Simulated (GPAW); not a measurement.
## BiTeI (P3m1): G0W0 on several meshes in GPAW

Aim: the GW shift of BiTeI (P3m1) against the k mesh.

Calculated with GPAW 26.7.0; LDA and many-body steps on it, plane waves.

## Step 1: The starting structure

Symmetry: P3m1, No. 156, trigonal system. Conventional cell: a = 4.339 Å, b = 4.339 Å, c = 6.854 Å, α = 90.00°, β = 90.00°, γ = 120.00°. Nearest to Bi lie 3 Te at 2.98 Å and 3 I at 3.20 Å. Te has 3 Bi at 2.98 Å nearest. Nearest to I lie 3 Bi at 3.20 Å. Farther neighbours and most contacts between anions are not listed.

As a file:

```cif
data_structure
_symmetry_space_group_name_H-M 'P 1'
_symmetry_Int_Tables_number 1
_cell_length_a 4.3391
_cell_length_b 4.3391
_cell_length_c 6.8540
_cell_angle_alpha 90.000
_cell_angle_beta 90.000
_cell_angle_gamma 120.000
_cell_volume 111.76
loop_
_atom_site_label
_atom_site_type_symbol
_atom_site_fract_x
_atom_site_fract_y
_atom_site_fract_z
_atom_site_occupancy
Bi1 Bi 0.00000 0.00000 0.92134 1
Te2 Te 0.66667 0.33333 0.68688 1
I3 I 0.33333 0.66667 0.21109 1
```

The lattice is a measured one from papers, the positions are the Materials Project's; both are kept fixed. Spin-orbit coupling is left out unless a step names it.

## Step 2: Empty states on the mesh, 3×3×4 mesh, 727 bands

This step: GPAW 26.7.0; DFT, LDA, plane waves, PAW.

The sums over transitions need many empty states on a uniform mesh; this step solves for them.

Input file run.py:

```python
import json
import numpy as np
from gpaw.mpi import world
from gpaw import GPAW

calc = GPAW('gs.gpw').fixed_density(kpts={'size': (3, 3, 4), 'gamma': True},
    parallel={'domain': 1, 'band': 1},
    txt='nscf.txt')
calc.diagonalize_full_hamiltonian(nbands=727)
calc.write('full.gpw', mode='all')
res = {}
kpts = calc.get_ibz_k_points()
res['kpts'] = kpts
res['eigenvalues'] = [calc.get_eigenvalues(kpt=k) for k in range(len(kpts))]
res['n_electrons'] = calc.get_number_of_electrons()

if world.rank == 0:
    with open('result.json', 'w') as f:
        json.dump(res, f, default=lambda x: x.tolist())
```

The run is started by

```sh
$ mpirun -n 8 gpaw python run.py
```

Numbers of over 12 decimals in the logs are rounded to 6 here.

The program printed:

```text
Diagonalizing LCAO Hamiltonian
Converting LCAO to pw mode
convergence criteria:
- Maximum integral of absolute [eigenst]ate change: 4e-08 eV^2 / valence electron
maximum number of iterations: 100

SCF iterations
|iter     |     time |      energy | eigst |  dens |
|iter:   1|  |             | +1.02 |       |
|iter:   2|  |             | -0.67 |       |
|iter:   3|  |             | -2.27 |       |
[...]
|iter:   7|  |             | -5.76 |       |
|iter:   8|  |             | -6.62 |       |
|iter:   9|  |             | -7.64c|       |
SCF steps: 9
  __  _  _
 | _ |_)|_||  |
 |__||  | ||/\| - 26.7.0

Input parameters:
  mode=PW(ecut=450.000000),
  convergence={'density': 1e-06, 'bands': -3},
  gpts=array([24, 24, 35]),
  kpts=MonkhorstPack(size=(3, 3, 4), gamma=True),
  maxiter=100,
  nbands=21,
  occupations=Occupations(name='fermi-dirac', width=0.001, fixmagmom=False),
  parallel={'domain': 1, 'band': 1},
  xc=XC(name='LDA')
Matrix size: 2429x2429
# Writing to full.gpw (mode='all')
  [... matrices ...]

timing:  # [seconds]
  Total: 27.823  # ━━━━━━━━━━━━━━━━━━━━━━━━━━━━━━━━━━━━━━━━━━━━━━━━━━━━━━━━━━
```

Run time: 31 s. Hardware: 8 MPI ranks of Arm Neoverse V2, shared host; peak memory 4.5 GiB; 4.2 min of CPU time.

This step gave:

* gap: 1.197 eV
* k of the valence top: 0, 0, 0.5
* k of the conduction bottom: 0, 0, 0.5
* least direct gap: 1.197 eV
* k points computed: 10
* lowest point of the top converged band, above the valence top: 187.9096 eV

On this mesh the gap is 1.197 eV.

## Step 3: 3×3×4

G0W0 replaces the xc potential by the self-energy, built once from these orbitals. Only a window of levels is corrected, while the sums run over the empty bands that the input names.

This step: G0W0 on LDA, plane waves, PAW.

Input file run.py:

```python
import json
import numpy as np
from gpaw.mpi import world
from gpaw.response.g0w0 import G0W0

gw = G0W0('full.gpw',
    filename='gw',
    kpts=[0, 2],
    bands=(12, 16),
    ecut=120,
    nbands=333,
    integrate_gamma='WS',
    ppa=True)
gw.calculate()
res = {mode: {k: v for k, v in r.items() if k != 'sigma_eskwn'}
       for mode, r in gw.all_results.items()}

if world.rank == 0:
    with open('result.json', 'w') as f:
        json.dump(res, f, default=lambda x: x.tolist())
```

The run is started by

```sh
$ mpirun -n 8 gpaw python run.py
```

The program printed:

```text
Using integrator: PointIntegrator
FrequencyGridDescriptor(from 0.000+0.000j to 0.000+27.211j eV, 2 points)
Nonperiodic BCs:  [False False False]
Using integrator: PointIntegrator
FrequencyGridDescriptor(from 0.000+0.000j to 0.000+27.211j eV, 2 points)
Nonperiodic BCs:  [False False False]
  ___  _ _ _
 |   || | | |
 | | || | | |
 |__ ||_____|
 |___|

BZ k-points: Symmetries present (total): 6

  [... matrices ...]
36 k-points: 3 x 3 x 4 Monkhorst-Pack grid + [0.000000,0.000000,1/8]
10 k-points in the irreducible part of the Brillouin zone
       k-points in crystal coordinates                weights
   0:     0.00000000    0.00000000    0.00000000          1/36
   1:     0.00000000    0.00000000    0.25000000          2/36
   2:     0.00000000    0.00000000    0.50000000          1/36
   3:     0.33333333    0.00000000   -0.25000000          6/36
   4:     0.33333333    0.00000000    0.00000000          6/36
   5:     0.33333333    0.00000000    0.25000000          6/36
   6:     0.33333333    0.00000000    0.50000000          6/36
   7:     0.33333333    0.33333333    0.00000000          2/36
   8:     0.33333333    0.33333333    0.25000000          4/36
   9:     0.33333333    0.33333333    0.50000000          2/36

Distributing spins, k-points and bands (1 x 2 x 4) over 8 processes
Number of blocks: 1

Quasi particle states:
k-points (IBZ indices): [0, 2]
Band range: (12, 16)
  [... matrices ...]
Computational parameters:
Plane wave cut-off: 120 eV
Number of bands: 333
Coulomb cutoff: None
Broadening: 0.1 eV

fxc modes: GW
Kernel: RPA
Using Godby-Needs plasmon-pole approximation:
  Fitting energy: i*E0, E0 = 1.000 Hartree
Summing all q:

Calculating screened Coulomb potential
No Coulomb truncation
FrequencyGridDescriptor(from 0.000+0.000j to 0.000+27.211j eV, 2 points)
Removing empty qpoint cache files...

Calculating chi0 body with:
    Ground state adapter containing:
    Number of spins: 1
    Number of kpoints: 36
    Number of irreducible kpoints: 10
    Number of completely occupied states: 14
    Number of partially occupied states: 14
    Occupied states memory: 4.306640625 M / cpu

    Linear response parametrization:
    q_c: [0.0, 0.0, 0.0]
    Number of frequency points: 2
    Planewave cutoff: 120.0
    Number of bands: 333
    Number of planewaves: 313
    Broadening (eta): 1e-06
    comm.size: 8
    kncomm.size: 8
    blockcomm.size: 1

    Memory estimate of potentially large arrays:
        chi0_wGG: 2.989777 M / cpu
Integrating chi0 body.

Symmetries of q_c:
    Direct symmetries (Uq -> q): 6
    Indirect symmetries (TUq -> q): 6
In total 12 allowed symmetries.

  [... matrices ...]
10 groups of equivalent kpoints. 72.222222% reduction.

Integral kind: response function
Integrating chi0 head and wings.

Symmetries of q_c:
    Direct symmetries (Uq -> q): 6
    Indirect symmetries (TUq -> q): 6
In total 12 allowed symmetries.

  [... matrices ...]
10 groups of equivalent kpoints. 72.222222% reduction.

Integral kind: response function wings

Calculating chi0 body with:
    Ground state adapter containing:
    Number of spins: 1
    Number of kpoints: 36
    Number of irreducible kpoints: 10
    Number of completely occupied states: 14
    Number of partially occupied states: 14
    Occupied states memory: 4.306640625 M / cpu

[... the further q-points ...]

Results:
f:      Occupation numbers
eps:     KS-eigenvalues [eV]
vxc:     KS vxc [eV]
exx:     Exact exchange [eV]
sigma:   Self-energies [eV]
dsigma:  Self-energy derivatives
Z:       Renormalization factors
qp:      QP-energies [eV]

k-point 0 (0): (0.000, 0.000, 0.000)                GW
band       f     eps     vxc     exx   sigma  dsigma       Z      qp
                                                                   GW
  12   1.000   3.075 -14.596 -16.406   1.398  -0.285   0.778   2.755
  13   1.000   3.366 -14.164 -15.426   1.043  -0.279   0.782   3.195
  14   0.000   5.331 -13.225  -9.457  -3.220  -0.264   0.791   5.765
  15   0.000   6.124 -14.007 -10.239  -3.201  -0.267   0.789   6.572

k-point 1 (2): (0.000, 0.000, 0.500)                GW
band       f     eps     vxc     exx   sigma  dsigma       Z      qp
                                                                   GW
  12   1.000   3.241 -14.821 -16.582   1.361  -0.283   0.779   2.929
  13   1.000   3.854 -14.460 -15.084   0.553  -0.273   0.786   3.798
  14   0.000   5.051 -13.453  -9.765  -3.113  -0.256   0.796   5.509
  15   0.000   5.877 -13.612  -9.966  -3.121  -0.264   0.791   6.293
```

Run time: 1.7 min. Hardware: 8 MPI ranks; peak memory 4.3 GiB.

This step gave:

| Item | Value |
| --- | --- |
| G0W0 gap on the points computed | 1.711 eV |
| least direct G0W0 gap on the computed points | 1.711 eV |
| Z at the valence top | 0.7857 |
| Z at the conduction bottom | 0.7962 |
| starting gap on the mesh | 1.197 eV |
| k of the valence top | 0, 0, 0.5 |
| k of the conduction bottom | 0, 0, 0.5 |

The gap on the mesh goes from 1.20 eV to 1.71 eV, a correction of +0.51 eV.

## Step 4: Empty states on the mesh, 3×3×2 mesh, 343 bands

This step: DFT, LDA, plane waves, PAW.

Input file run.py:

```python
import json
import numpy as np
from gpaw.mpi import world
from gpaw import GPAW

calc = GPAW('gs.gpw').fixed_density(kpts={'size': (3, 3, 2), 'gamma': True},
    parallel={'domain': 1, 'band': 1},
    txt='nscf.txt')
calc.diagonalize_full_hamiltonian(nbands=343)
calc.write('full.gpw', mode='all')
res = {}
kpts = calc.get_ibz_k_points()
res['kpts'] = kpts
res['eigenvalues'] = [calc.get_eigenvalues(kpt=k) for k in range(len(kpts))]
res['n_electrons'] = calc.get_number_of_electrons()

if world.rank == 0:
    with open('result.json', 'w') as f:
        json.dump(res, f, default=lambda x: x.tolist())
```

The run is started by

```sh
$ mpirun -n 6 gpaw python run.py
```

The program printed:

```text
Diagonalizing LCAO Hamiltonian
Converting LCAO to pw mode
convergence criteria:
- Maximum integral of absolute [eigenst]ate change: 4e-08 eV^2 / valence electron
maximum number of iterations: 100

SCF iterations
|iter     |     time |      energy | eigst |  dens |
|iter:   1|  |             | +1.04 |       |
|iter:   2|  |             | -0.66 |       |
|iter:   3|  |             | -2.28 |       |
[...]
|iter:   7|  |             | -5.57 |       |
|iter:   8|  |             | -6.33 |       |
|iter:   9|  |             | -7.50c|       |
SCF steps: 9
  __  _  _
 | _ |_)|_||  |
 |__||  | ||/\| - 26.7.0

Input parameters:
  mode=PW(ecut=450.000000),
  convergence={'density': 1e-06, 'bands': -3},
  gpts=array([24, 24, 35]),
  kpts=MonkhorstPack(size=(3, 3, 2), gamma=True),
  maxiter=100,
  nbands=21,
  occupations=Occupations(name='fermi-dirac', width=0.001, fixmagmom=False),
  parallel={'domain': 1, 'band': 1},
  xc=XC(name='LDA')
Matrix size: 2429x2429
# Writing to full.gpw (mode='all')
  [... matrices ...]

timing:  # [seconds]
  Total: 13.472  # ━━━━━━━━━━━━━━━━━━━━━━━━━━━━━━━━━━━━━━━━━━━━━━━━━━━━━━━━━━
```

Wall time 16 s (6 MPI ranks); peak memory 3.2 GiB; 98 s of CPU time.

This step gave:

| Item | Value |
| --- | --- |
| gap | 1.197 eV |
| k of the valence top | 0, 0, 0.5 |
| k of the conduction bottom | 0, 0, 0.5 |
| least direct gap | 1.197 eV |
| k points computed | 6 |
| lowest point of the top converged band, above the valence top | 109.6170 eV |

On this mesh the gap is 1.197 eV.

## Step 5: 3×3×2

This step: G0W0 on LDA, plane waves, PAW.

Input file run.py:

```python
import json
import numpy as np
from gpaw.mpi import world
from gpaw.response.g0w0 import G0W0

gw = G0W0('full.gpw',
    filename='gw',
    kpts=[0, 1],
    bands=(12, 16),
    ecut=120,
    nbands=333,
    integrate_gamma='WS',
    ppa=True)
gw.calculate()
res = {mode: {k: v for k, v in r.items() if k != 'sigma_eskwn'}
       for mode, r in gw.all_results.items()}

if world.rank == 0:
    with open('result.json', 'w') as f:
        json.dump(res, f, default=lambda x: x.tolist())
```

The run is started by

```sh
$ mpirun -n 8 gpaw python run.py
```

The program printed:

```text
Using integrator: PointIntegrator
FrequencyGridDescriptor(from 0.000+0.000j to 0.000+27.211j eV, 2 points)
Nonperiodic BCs:  [False False False]
Using integrator: PointIntegrator
FrequencyGridDescriptor(from 0.000+0.000j to 0.000+27.211j eV, 2 points)
Nonperiodic BCs:  [False False False]
  ___  _ _ _
 |   || | | |
 | | || | | |
 |__ ||_____|
 |___|

BZ k-points: Symmetries present (total): 6

  [... matrices ...]
18 k-points: 3 x 3 x 2 Monkhorst-Pack grid + [0.000000,0.000000,1/4]
6 k-points in the irreducible part of the Brillouin zone
       k-points in crystal coordinates                weights
   0:     0.00000000    0.00000000    0.00000000          1/18
   1:     0.00000000    0.00000000    0.50000000          1/18
   2:     0.33333333    0.00000000    0.00000000          6/18
   3:     0.33333333    0.00000000    0.50000000          6/18
   4:     0.33333333    0.33333333    0.00000000          2/18
   5:     0.33333333    0.33333333    0.50000000          2/18

Distributing spins, k-points and bands (1 x 2 x 4) over 8 processes
Number of blocks: 1

Quasi particle states:
k-points (IBZ indices): [0, 1]
Band range: (12, 16)
  [... matrices ...]
Computational parameters:
Plane wave cut-off: 120 eV
Number of bands: 333
Coulomb cutoff: None
Broadening: 0.1 eV

fxc modes: GW
Kernel: RPA
Using Godby-Needs plasmon-pole approximation:
  Fitting energy: i*E0, E0 = 1.000 Hartree
Summing all q:

Calculating screened Coulomb potential
No Coulomb truncation
FrequencyGridDescriptor(from 0.000+0.000j to 0.000+27.211j eV, 2 points)
Removing empty qpoint cache files...

Calculating chi0 body with:
    Ground state adapter containing:
    Number of spins: 1
    Number of kpoints: 18
    Number of irreducible kpoints: 6
    Number of completely occupied states: 14
[...]
q_c: [0.0, 0.0, 0.0]
    Number of frequency points: 2
    Planewave cutoff: 120.0
    Number of bands: 333
    Number of planewaves: 313
    Broadening (eta): 1e-06
    comm.size: 8
    kncomm.size: 8
    blockcomm.size: 1

    Memory estimate of potentially large arrays:
        chi0_wGG: 2.989777 M / cpu
Integrating chi0 body.

Symmetries of q_c:
    Direct symmetries (Uq -> q): 6
    Indirect symmetries (TUq -> q): 6
In total 12 allowed symmetries.

  [... matrices ...]
6 groups of equivalent kpoints. 66.666667% reduction.

Integral kind: response function
Integrating chi0 head and wings.

Symmetries of q_c:
    Direct symmetries (Uq -> q): 6
    Indirect symmetries (TUq -> q): 6
In total 12 allowed symmetries.

  [... matrices ...]
6 groups of equivalent kpoints. 66.666667% reduction.

Integral kind: response function wings

Calculating chi0 body with:
    Ground state adapter containing:
    Number of spins: 1
    Number of kpoints: 18
    Number of irreducible kpoints: 6
    Number of completely occupied states: 14
    Number of partially occupied states: 14
    Occupied states memory: 4.306640625 M / cpu

[... the further q-points ...]

Results:
f:      Occupation numbers
eps:     KS-eigenvalues [eV]
vxc:     KS vxc [eV]
exx:     Exact exchange [eV]
sigma:   Self-energies [eV]
dsigma:  Self-energy derivatives
Z:       Renormalization factors
qp:      QP-energies [eV]

k-point 0 (0): (0.000, 0.000, 0.000)                GW
band       f     eps     vxc     exx   sigma  dsigma       Z      qp
                                                                   GW
  12   1.000   3.075 -14.596 -16.410   1.413  -0.285   0.778   2.763
  13   1.000   3.366 -14.164 -15.446   1.079  -0.280   0.781   3.207
  14   0.000   5.331 -13.225  -9.463  -3.225  -0.264   0.791   5.756
[...]
k-point 1 (1): (0.000, 0.000, 0.500)                GW
band       f     eps     vxc     exx   sigma  dsigma       Z      qp
                                                                   GW
[...]
14   0.000   5.051 -13.453  -9.694  -3.192  -0.257   0.796   5.502
  15   0.000   5.877 -13.612  -9.949  -3.147  -0.265   0.791   6.285
```

Run time: 41 s. Hardware: 8 MPI ranks; peak memory 3.5 GiB.

Numbers from this step:

| Item | Value |
| --- | --- |
| G0W0 gap on the points computed | 1.698 eV |
| least direct G0W0 gap on the computed points | 1.698 eV |
| Z at the valence top | 0.7851 |
| Z at the conduction bottom | 0.7956 |
| starting gap on the mesh | 1.197 eV |
| k of the valence top | 0, 0, 0.5 |
| k of the conduction bottom | 0, 0, 0.5 |

Against G0W0 in GPAW (3×3×4 mesh, 333 bands, screening to 120 eV, Godby-Needs plasmon pole), the gap moves by −0.013 eV.

## Step 6: The runs together

Times are wall times on 8 MPI ranks of Arm Neoverse V2, shared host, good to a factor of about two.

| run | mesh | bands | screening cutoff (eV) | DFT gap (eV) | gap on the mesh (eV) | direct (eV) | time |
| --- | --- | --- | --- | --- | --- | --- | --- |
| 3×3×4 | 3×3×4 | 333 | 120 | 1.197 | 1.711 | 1.711 | 1.7 min |
| 3×3×2 | 3×3×2 | 333 | 120 | 1.197 | 1.698 | 1.698 | 41 s |

## Step 7: What came out

| Quantity | Value |
| --- | --- |
| 3×3×4 | 1.711 eV |
| 3×3×2 | 1.698 eV |
| known limits | not at the basis limit; no spin-orbit coupling; coarse k mesh |

What this shows: 3×3×2: −0.013 eV against 3×3×4. Bands and cutoff are finite, so the gap is not at the basis limit. The miss can reach some tenths of an eV and take either sign; the mesh is an error of its own. These stock PAW sets were not made for GW; the filled d or f shell of I and Te lies in the frozen core, which bears on start and correction. In the G0W0 runs levels were corrected at 2 k points alone, so a gap called «on the mesh» is the least over those, and an edge elsewhere would be missed. A denser mesh or path gives a starting gap of 1.08 eV: the GW mesh misses a band edge, so its gaps are not the fundamental one. The 3×3×4 mesh is coarse for this cell, which bears on the long-range parts of exchange and screening. Where an edge is built on 6p states of lead, bismuth or thallium, scalar-relativistic gaps usually stand too wide, by a few tenths to over one eV. The many-body steps are scalar-relativistic: spin-orbit coupling is not in them.

[Paths, hosts, dates, memory and timing lines, banners, echoed tables and standing remarks are left out of the program output.]

[Logs are printed without paths, hosts, clocks, repeated set-up lines and the standing remarks that a program may print on its own settings, such as how far it seeks lower states.]

[Runs of the session that timed out or met a known fault of the program may be left out.]

[Hosts, paths, dates, database ids (printed as entryN), source tags and the programs' standing remarks are cut or masked in the printed files.]
